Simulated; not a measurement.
Records of electronic-structure calculations.

### Relaxing R-3 (COD entry) BaTiB2O6, displaced supercell (120 atoms)

The cell holds 120 atoms: 12 Ba, 12 Ti, 24 B and 72 O. Cell: a = 10.041 Å, b = 10.085 Å, c = 16.384 Å, α = 90.0°, β = 90.0°, γ = 120.4°. It derives from BaTiB2O6 (R-3, COD entry), repeated 2×2×1. R-3 (COD entry) BaTiB2O6 (cell 5.021, 5.021, 16.38, 90, 90, 120), 2 x 2 x 1 conventional cells, xy shear strain -1 %; every coordinate displaced by a Gaussian of 0.03 A; then relaxed.

| Item | Value |
| --- | --- |
| method | Kohn-Sham DFT, PBE, PAW (set soft_2), plane waves |
| program | unnamed code |
| settings of one run | cutoff 420 eV, 1×1×1 k-mesh, fixed occupations, threads 4, repeats 1×1×1 |
| cost | 4 runs, 3.8 min in all on 4 threads of Arm Neoverse V2, shared host (the runs of this entry) |
| notes | One k-point samples the zone, so gaps and level spacings can miss the band edges. Only the Γ point is sampled, in a cell whose shortest periodic width is 9 Å. No spin–orbit coupling is included, so levels derived from the heavy atoms are approximate. |
| energy change in the relaxation | -42.68 meV/atom |
| r.m.s. displacement | 0.122 Å |
| largest displacement | 0.225 Å |
| free energy per atom | -1217.8797 eV/atom |
| density | 4.218 g/cm³ |
| pressure | 3.998 GPa |
| r.m.s. force component | 0.0076 eV/Å |
| spacing of highest filled and lowest empty level | 2.604 eV |
| wall time of the 4 DFT runs | 3.8 min |

Relaxation lowers the energy by 42.7 meV/atom and moves atoms by 0.12 Å r.m.s.; the r.m.s. force component goes from 1.1 to 0.0076 eV/Å, the pressure goes from 6.9 to 4.0 GPa, and the gap from 1.58 to 2.60 eV. From the first step to the last the energy fell by 5.122 eV, and the largest move was 0.23 Å (O78).

[Hosts, paths, dates, database ids (printed as entryN), source tags and the programs' standing remarks are cut or masked in the printed files.]
